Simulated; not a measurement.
# HfS2 (layers cut from the bulk crystal): the gap up the ladder of methods

Aim: the gap of HfS2 (layers cut from the bulk crystal) at several levels of theory on one structure, with the time that each takes.

Method: density functionals, hybrids and G0W0, plane waves, PAW.

**1. Set-up**

The cell holds 6 atoms: 4 S and 2 Hf. Cell: a = 3.616 Å, b = 3.616 Å, c = 40.600 Å, α = 90.0°, β = 90.0°, γ = 120.0°. It derives from HfS2. Regions: layer 1, 3 atoms (2 S and 1 Hf); layer 2, 3 atoms (2 S and 1 Hf). Vacuum lies along c.

The structure was relaxed with PBE-D3(BJ). At the settings of the band run the largest force is still 0.08 eV/Å. The runs that relaxed it are not among those shown. Spin-orbit coupling is left out unless a step names it. The Coulomb interaction is cut off across the vacuum.

**2. PBE on the 6×6×1 mesh**

The cheap functional maps the bands first; the places of the edges decide which points the dearer methods must see.

This step: DFT, PBE, plane waves, PAW; PAW set soft_1.

input.yaml

```yaml
crystal:
  lattice:
    - [3.6160526248, 0.0, 0.0]
    - [-1.8080263124, 3.1315934345, 0.0]
    - [0.0, 0.0, 40.6]
  atoms:
    - { symbol: S, position: [0.3333333333, 0.6666666667, 0.3928857554] }
    - { symbol: Hf, position: [0.0, 0.0, 0.4287355543] }
    - { symbol: S, position: [0.6666666667, 0.3333333333, 0.4645152902] }
    - { symbol: S, position: [0.3333333333, 0.6666666667, 0.5354847098] }
    - { symbol: Hf, position: [0.0, 0.0, 0.5712644457] }
    - { symbol: S, position: [0.6666666667, 0.3333333333, 0.6071142446] }
  periodic: [true, true, false]
kpoints:
  mp_grid: { grid: [6, 6, 1] }
  band_path:
    path:
      - [0, 0, 0]
      - [0.5, 0, 0]
      - [0.3333333333333, 0.3333333333333, 0]
      - [0, 0, 0]
    npoints: 10
hamiltonian:
  xc: pbe
  pseudopotentials: { kind: paw, paw: { folder: soft_1 } }
scf:
  occupations: { method: fermi_dirac, width: 0.02 }
  n_extra_bands: 6
output:
  eigenvalues: true
  forces: true
  stress: true
  write_density: true
  write_potential: true
  elf: true
  volumetric_format: npy
```

Launch:

```sh
$ dft run input.yaml --threads 4 --pin off --max-ram 17510MiB --backend cpu --events-out ev --progress --plain --runs-dir out
```

Numbers of over 12 decimals in the logs are rounded to 6 here.

The program printed:

```text
scf.n_extra_bands = 6 over 38 filled bands (N_el = 76.0): the run solves 44 bands
Engine: dft, aarch64-unknown-linux-gnu
Pseudopotentials: kind: paw
Pseudopotential: S, paw, valence charge 6, recommended cutoff 420 eV (normal), soft_1/S.paw
Pseudopotential: Hf, paw, valence charge 26, recommended cutoff 420 eV (normal), soft_1/Hf.paw
Functional definition: PBE
  parameter kappa = 0.804
  parameter beta = 0.066725
  exchange = pbe_x(kappa = kappa, mu = beta*pi^2/3)
  correlation = pbe_c(beta = beta)
Crystal: 6 atoms, lattice volume = 459.755 Å³
Basis set: ecut = 420 eV, 8871 PW (Γ), exchange–correlation on 50×50×576 points (8 copies of the dense FFT grid, shifted against one another)
Bands: 44, of which v1, the nominal top of the filled ones, is band 38 counted from 1 (37 counted from 0)
Symmetry: 12 space group operations
Space group: P-3m1 (ITA 164), of the structure as read, at distance tolerance 7.7e-5 Å
k-points: 7 of 36
Non-local potential: S, projectors of the file, l = 0: 2, l = 1: 2, l = 2: 1
Non-local potential: Hf, projectors of the file, l = 0: 3, l = 1: 2, l = 2: 2, l = 3: 3
PAW form: soft (Blöchl's): semilocal exchange-correlation on the pseudo side does not see the compensation charge
PAW one-centre angular grid: S, 110 points (default); XC on 64 Gauss nodes
PAW one-centre angular grid: Hf, 590 points (default); XC on 64 Gauss nodes
Initial density: superposition of atomic densities (neutral atoms: chi_scale 0, normalization atom)
Initial wavefunctions: pseudopotential atomic-orbital guess
Functional: x = pbe(κ = 0.804, μ = 0.219515), c = pbe(β = 0.066725)
SCF iter   1: F=—  HF=-35063.767118 eV  |F-HF|=—  |Δ(HF+E_count)|=         —  Δρ=2.86e-2  dr2=6.00e0  ethr=3.10e-3  ⟨swp⟩=17.4  Hψ=2157  notcnv=0
preconditioner: auto → Resta (q_TF=auto, 2.021 Å⁻¹)  ε∞=2.5  [insulator: Δε(μ)=2.099 eV  Ē_g=10.994 eV  σ=0.020 eV  W_gap=1.00  n_scr=44 (ndim 8)  ℏωp=13.4 eV  f_vac=0.699  D(μ)=0.00/eV (n_scr^D=0)  ε∞_Penn≈2.5  vacuum switching on, ρ_ref=8.8e-3 e/Å³]
SCF iter   2: F=—  HF=-35062.118927 eV  |F-HF|=—  |Δ(HF+E_count)|=    1.65e0  Δρ=1.11e-2  dr2=6.37e-1  ethr=3.10e-3  ⟨swp⟩=4.6  Hψ=789  notcnv=0  defer=14
SCF iter   3: F=—  HF=-35062.012977 eV  |F-HF|=—  |Δ(HF+E_count)|=   1.06e-1  Δρ=5.61e-3  dr2=1.24e-1  ethr=8.39e-4  ⟨swp⟩=3.3  Hψ=692  notcnv=0  defer=14
SCF iter   4: F=—  HF=-35062.009510 eV  |F-HF|=—  |Δ(HF+E_count)|=   3.47e-3  Δρ=2.33e-3  dr2=1.55e-2  ethr=1.63e-4  ⟨swp⟩=3.9  Hψ=734  notcnv=0  defer=14
SCF iter   5: F=—  HF=-35062.012664 eV  |F-HF|=—  |Δ(HF+E_count)|=   3.15e-3  Δρ=4.53e-4  dr2=3.66e-3  ethr=2.04e-5  ⟨swp⟩=2.6  Hψ=668  notcnv=0  defer=14
SCF iter   6: F=—  HF=-35062.012268 eV  |F-HF|=—  |Δ(HF+E_count)|=   3.96e-4  Δρ=2.32e-4  dr2=1.38e-3  ethr=4.82e-6  ⟨swp⟩=3.1  Hψ=678  notcnv=0  defer=14
SCF iter   7: F=—  HF=-35062.012125 eV  |F-HF|=—  |Δ(HF+E_count)|=   1.42e-4  Δρ=1.01e-4  dr2=4.05e-5  ethr=1.81e-6  ⟨swp⟩=2.7  Hψ=504  notcnv=0  defer=14
SCF iter   8: F=—  HF=-35062.012392 eV  |F-HF|=—  |Δ(HF+E_count)|=   2.67e-4  Δρ=3.40e-5  dr2=6.15e-6  ethr=5.33e-8  ⟨swp⟩=3.1  Hψ=712  notcnv=0  defer=14
SCF iter   9: F=—  HF=-35062.012395 eV  |F-HF|=—  |Δ(HF+E_count)|=   2.98e-6  Δρ=1.08e-5  dr2=3.89e-7  ethr=8.09e-9  ⟨swp⟩=2.9  Hψ=701  notcnv=0  defer=14
SCF iter  10: F=-35062.012396 eV  HF=-35062.012395 eV  |F-HF|=2.30e-8  |Δ(HF+E_count)|=   1.24e-7  Δρ=2.12e-6  dr2=2.30e-8  ethr=1.32e-10  ⟨swp⟩=28.9  Hψ=3957  notcnv=0
SCF 1 converged in 10 iterations: F = -35062.012396 eV  dr2 = 2.30e-8
[...]
NSCF: frozen V_eff on 31 k-points
SCF converged after 10 iterations
Free energy (F): -35062.012396 eV
Harris-Foulkes:  -35062.012395 eV  (|F-HF|=2.30e-8)
Internal energy: -35062.012396 eV  (E = F + TS)
E sigma→0 (E₀):  -35062.012396 eV
Fermi energy:    -5.755267 eV
--- Per-component energies (eV) ---
  E_band       = -1580.659800
  E_kinetic    = 1232.901029
  E_local      = -324787.383610  (includes V_loc(G=0)·N_el)
  E_nonlocal   = 260.162459
  E_hartree    = 161355.441751
  E_xc         = -888.015182
  E_vxc        = -839.397780  (∫ρ·V_xc dr)
  E_paw        = -17829.691048  (= ΣΔE_a)
  E_vpaw       = -157.813836  (= ΣTr[D̂ρ^β])
  E_aug_tail   = 0.000163  (compensation charges beyond the density's cutoff)
  E_ewald      = 145594.572042
  E_smearing   = -0.000000  (= −TS)
  E_closure    = -0.000000  (closes the sum)
  Σ components = -35062.012396   (vs F -35062.012396, Δ=0.00e0)
--- Forces (eV/Å), atoms counted from 1 ---
  atom   1  S     -0.00000000    -0.00000000    -0.08333624
  atom   2  Hf    -0.00000000    -0.00000000    -0.07488455
  atom   3  S     -0.00000000     0.00000000    -0.03111808
  atom   4  S     -0.00000000    -0.00000000     0.03111808
  atom   5  Hf     0.00000000     0.00000000     0.07488455
  atom   6  S     -0.00000000     0.00000000     0.08333624
  max |Σ_I F_I| component: 3.70e-17 eV/Å
--- 2D stress c σ (N/m, compression-positive) ---
        2.575749      -0.000000       0.000000
       -0.000000       2.575749       0.000000
        0.000000       0.000000       0.000000
  P = ½ c Tr σ = 2.5757 N/m
--- Band table (eV; the first three rows and the last of 7) ---
  k-point 0: bands = [... 34 lower, -6.4044, -6.4044, -6.3194, -6.3194, -4.3097, -4.3097, -4.2826, -4.2826, ... 2 higher]
  k-point 1: bands = [... 34 lower, -7.0810, -7.0070, -6.8921, -6.5520, -4.4488, -4.4263, -3.5240, -3.5132, ... 2 higher]
  k-point 2: bands = [... 34 lower, -7.5056, -7.4729, -7.3360, -7.0444, -4.9876, -4.9197, -2.6240, -2.5718, ... 2 higher]
  k-point 6: bands = [... 34 lower, -8.3464, -8.1529, -8.1529, -8.0220, -3.5890, -3.4805, -2.8498, -2.8498, ... 2 higher]
```

It took 6.3 s on 4 threads of Arm Neoverse V2, shared host; peak memory 0.91 GiB.

This step gave:

| Property | Result |
| --- | --- |
| filled bands | 38 |
| gap | 1.136 eV |
| valence top at | Γ |
| conduction bottom at | M |
| least direct gap | 2.001 eV |
| cell height | 40.6 Å |
| thickness between outer atoms | 8.698 Å |
| ionisation potential (top face) | 6.319 eV |
| electron affinity (top face) | 5.183 eV |

The gap is indirect, with the least direct gap 0.86 eV higher.

**3. PBE+SOC on the 6×6×1 mesh**

The many-body steps leave out spin-orbit coupling, so its effect is taken from a two-component run, with twice the bands.

This step: DFT, PBE with spin-orbit coupling, plane waves, PAW; PAW set soft_1.

Changes to input.yaml since step 2:

```diff
@@ -17,13 +17,16 @@
     path:
-      - [0, 0, 0]
-      - [0.5, 0, 0]
-      - [0.3333333333333, 0.3333333333333, 0]
-      - [0, 0, 0]
-    npoints: 10
+      - [0.0, 0.0, 0.0]
+      - [0.5, 0.0, 0.0]
+      - [0.3333333333, 0.3333333333, 0.0]
+      - [0.25, 0.0, 0.0]
+    npoints: 1
 hamiltonian:
   xc: pbe
-  pseudopotentials: { kind: paw, paw: { folder: soft_1 } }
+  pseudopotentials: { kind: paw_fr, paw: { folder: soft_1 } }
 scf:
   occupations: { method: fermi_dirac, width: 0.02 }
-  n_extra_bands: 6
+  n_extra_bands: 12
+magnetization:
+  noncollinear: true
+  spin_orbit: true
 output:
@@ -32,5 +35 @@
   stress: true
-  write_density: true
-  write_potential: true
-  elf: true
-  volumetric_format: npy
```

The program printed:

```text
[...]
non-collinear run that drives no moment, with spin-orbit: no starting moment large enough to seed its density (crystal.atoms[].spin), no starting occupations that ask for one, no magnetisation constraint and no magnetic field, so the semilocal B_xc is pinned to zero
Crystal: 6 atoms, lattice volume = 459.755 Å³
Basis set: ecut = 420 eV, 8871 PW (Γ), exchange–correlation on 50×50×576 points (8 copies of the dense FFT grid, shifted against one another)
Bands: 88, of which v1, the nominal top of the filled ones, is band 76 counted from 1 (75 counted from 0)
Symmetry: 12 space group operations + 12 with time reversal
[...]
k-points: 7 of 36
Projection manifold: j_resolved (fully-relativistic pseudo-atomic orbitals)
[...]
atom   2  Hf    -0.00000000    -0.00000000    -0.07467825
  atom   3  S      0.00000000     0.00000000    -0.04366415
  atom   4  S     -0.00000000    -0.00000000     0.04366415
  atom   5  Hf     0.00000000     0.00000000     0.07467825
  atom   6  S      0.00000000     0.00000000     0.07070851
  max |Σ_I F_I| component: 0.00e0 eV/Å
--- 2D stress c σ (N/m, compression-positive) ---
        2.385231      -0.000000       0.000000
       -0.000000       2.385231       0.000000
        0.000000       0.000000       0.000000
  P = ½ c Tr σ = 2.3852 N/m
--- Band table (eV; the first three rows and the last of 7) ---
  k-point 0: bands = [... 72 lower, -6.3379, -6.3379, -6.2506, -6.2506, -4.3233, -4.3233, -4.3103, -4.3103, ... 8 higher]
  k-point 1: bands = [... 72 lower, -6.8906, -6.8906, -6.5417, -6.5417, -4.4458, -4.4458, -4.4242, -4.4242, ... 8 higher]
  k-point 2: bands = [... 72 lower, -7.3514, -7.3514, -7.0217, -7.0217, -4.9809, -4.9809, -4.9135, -4.9135, ... 8 higher]
  k-point 6: bands = [... 72 lower, -8.1477, -8.1477, -8.0009, -8.0009, -3.5915, -3.5915, -3.4886, -3.4886, ... 8 higher]
[key lines of the parts left out:]
SCF converged after 11 iterations
Magnetization: |M| = 0.0000 μB,  M = (+0.0000, +0.0000, +0.0000) μB
Free energy (F): -35099.322167 eV
Fermi energy:    -5.724759 eV
```

The job ended after 31 s (4 threads; peak memory 2.5 GiB).

Numbers from this step:

* gap: 1.074 eV
* valence top at: Γ
* conduction bottom at: M
* least direct gap: 1.927 eV
* cell height: 40.6 Å
* thickness between outer atoms: 8.698 Å
* ionisation potential (top face): 6.251 eV
* electron affinity (top face): 5.177 eV

The gap stands −0.06 eV against PBE.

**4. HSE06 on the 6×6×1 mesh**

HSE06 mixes in a quarter of exact exchange at short range. Exchange couples all pairs of k points, which makes a full band path dear, so levels are read on the mesh and at chosen points.

This step: DFT, HSE06, plane waves, PAW; PAW set soft_1.

Changes to input.yaml since step 3:

```diff
@@ -23,13 +23,8 @@
 hamiltonian:
-  xc: pbe
-  pseudopotentials: { kind: paw_fr, paw: { folder: soft_1 } }
+  xc: hse06
+  pseudopotentials: { kind: paw, paw: { folder: soft_1 } }
 scf:
-  occupations: { method: fermi_dirac, width: 0.02 }
-  n_extra_bands: 12
-magnetization:
-  noncollinear: true
-  spin_orbit: true
+  occupations: { method: fixed }
+  n_extra_bands: 6
 output:
   eigenvalues: true
-  forces: true
-  stress: true
```

The program printed:

```text
[...]
davidson cushion auto → on  (no smearing: the cushion is to keep the highest requested band from converging to the state above it; pin scf.eigensolver.cushion to override)
Crystal: 6 atoms, lattice volume = 459.755 Å³
Basis set: ecut = 420 eV, 8871 PW (Γ)
Bands: 44, of which v1, the nominal top of the filled ones, is band 38 counted from 1 (37 counted from 0)
[... 1 set-up line as in the run before ...]
[...]
k-points: 7 of 36
[...]
k-point 0: bands = [... 34 lower, -7.0553, -7.0553, -6.9648, -6.9648, -3.9994, -3.9994, -3.9692, -3.9692, ... 2 higher]
  k-point 1: bands = [... 34 lower, -7.7921, -7.6834, -7.5579, -7.2116, -4.1784, -4.1466, -3.1615, -3.1451, ... 2 higher]
  k-point 2: bands = [... 34 lower, -8.2611, -8.2415, -8.0921, -7.7637, -4.7700, -4.7091, -2.1450, -2.0835, ... 2 higher]
  k-point 6: bands = [... 34 lower, -9.2092, -8.9899, -8.9899, -8.8992, -3.2190, -3.0826, -2.4177, -2.4177, ... 2 higher]
  the weakly bound empty levels are not read free of the cell's end (exact_exchange)
[key lines of the parts left out:]
Free energy (F): -35065.308377 eV
Fermi energy:    -6.964819 eV
```

Run time: 2 min. Hardware: 4 threads; peak memory 7.3 GiB.

Numbers from this step:

- gap: 1.969 eV
- valence top at: Γ
- conduction bottom at: M
- least direct gap: 2.932 eV
- ionisation potential (top face): 6.965 eV
- electron affinity (top face): 4.996 eV

The gap stands +0.83 eV against PBE.

**5. G0W0@PBE, 6×6×1 mesh, 369 empty bands, screening to 50 eV, PAW set soft_1 files**

G0W0 replaces the xc potential by the self-energy, built once from these orbitals. Only a window of levels is corrected, while the sums run over the empty bands that the input names. This step takes PAW set soft_1 files.

This step: G0W0 on PBE, plane waves, PAW; PAW set soft_1.

Changes to input.yaml since step 4:

```diff
@@ -15,11 +15,4 @@
   mp_grid: { grid: [6, 6, 1] }
-  band_path:
-    path:
-      - [0.0, 0.0, 0.0]
-      - [0.5, 0.0, 0.0]
-      - [0.3333333333, 0.3333333333, 0.0]
-      - [0.25, 0.0, 0.0]
-    npoints: 1
 hamiltonian:
-  xc: hse06
+  xc: pbe
   pseudopotentials: { kind: paw, paw: { folder: soft_1 } }
@@ -27,4 +20,8 @@
   occupations: { method: fixed }
-  n_extra_bands: 6
-output:
-  eigenvalues: true
+  convergence: { dr2_threshold: 1.0e-10 }
+gw:
+  n_empty_bands: 369
+  ecut_chi: 50.0
+  qp_bands: [v2, c2]
+  qp_kpoints: band_edges
+  screening: { model: contour_deformation }
```

The program printed:

```text
[...]
Crystal: 6 atoms, lattice volume = 459.755 Å³
Basis set: ecut = 420 eV, 8871 PW (Γ)
Bands: 46, of which v1, the nominal top of the filled ones, is band 38 counted from 1 (37 counted from 0)
[... 1 set-up line as in the run before ...]
[...]
k-points: 7 of 36
[...]
1    40     -4.4261   -10.4575    -4.1136   -15.3285  0.7436    -3.6492    -3.6687  root
[...]
3    37     -7.3707   -18.1402     2.4948   -15.2915  0.7220    -7.7290    -7.7247  root
     3    38     -7.3349   -18.6629     2.4859   -15.8163  0.7306    -7.6999    -7.6956  root
     3    39     -5.1826   -10.2198    -3.6172   -14.5053  0.7489    -4.5017    -4.5143  root
     3    40     -5.1087   -10.3727    -3.5800   -14.6344  0.7478    -4.4137    -4.4270  root
[key lines of the parts left out:]
SCF converged after 14 iterations
Free energy (F): -35062.012522 eV
Fermi energy:    -6.319120 eV
```

Elapsed: 2.3 min, on 4 threads; peak memory 2.9 GiB; 9 min of CPU time.

This step gave:

```
bands summed                                 : 407
plane waves in the screening matrix          : 359
G0W0 gap on the mesh                         : 2.046 eV
k of the valence top                         : 0, 0, 0
k of the conduction bottom                   : 0, -0.5, 0
starting gap on the mesh                     : 1.136 eV
least direct G0W0 gap on the computed points : 3.057 eV
```

The gap on the mesh goes from 1.14 eV to 2.05 eV, a correction of +0.91 eV. Between the two edge states, bare exchange in place of the xc potential would open the gap by 6.56 eV, and correlation takes back 5.65 eV.

**6. All levels together**

Times are wall times on 4 threads of Arm Neoverse V2, shared host, good to a factor of about two. G0W0 rows are gaps on the mesh, lowered by the amount that the mesh misses the start's edges, a rough step that assumes the same correction there, and left as they are where G0W0 moved an edge. Each GW time includes its own self-consistent start, and the row with a band path holds that path's cost.

```csv
level,mesh,"empty bands, cutoff",gap (eV),least direct gap (eV),time
PBE,6×6×1,-,1.14,2.00,6.3 s
PBE+SOC,6×6×1,-,1.07,1.93,31 s
HSE06,6×6×1,-,1.97,2.93,2 min
G0W0@PBE,6×6×1,"369, 50 eV",2.05,-,2.3 min
```

**7. Summary of results**

| Property | Result |
| --- | --- |
| PBE | 1.14 eV |
| PBE+SOC | 1.07 eV |
| HSE06 | 1.97 eV |
| G0W0@PBE | 2.05 eV (407 bands) |
| how G0W0 is read | gap on the mesh, lowered by the amount that the mesh misses the start's edges, a rough step that assumes the same correction there |
| known limits | not at the basis limit; coarse mesh for a sheet; no spin-orbit coupling |

**Reading.** The lowest rung within 0.25 eV of G0W0@PBE is HSE06 (1.97 eV). Of the functionals, HSE06 lies nearest G0W0@PBE (−0.08 eV). Spin-orbit coupling changes the PBE gap by −0.06 eV; only rows marked SOC hold it. Bands and cutoff are finite, so the gap is not at the basis limit. The miss can reach some tenths of an eV and take either sign; the mesh is an error of its own. The mesh in the plane is coarse for a sheet; gap and any exciton binding can still move on denser ones.

[Paths, hosts, dates, memory and timing lines, banners, echoed tables and standing remarks are left out of the program output.]

[Logs are printed without paths, hosts, clocks, repeated set-up lines and the standing remarks that a program may print on its own settings, such as how far it seeks lower states.]

[Runs of the session that timed out or met a known fault of the program may be left out.]

[Cells called generated may have been cut or substituted from an entry of the Crystallography Open Database or the Materials Project.]

[Hosts, paths, dates, database ids (printed as entryN), source tags and the programs' standing remarks are cut or masked in the printed files.]
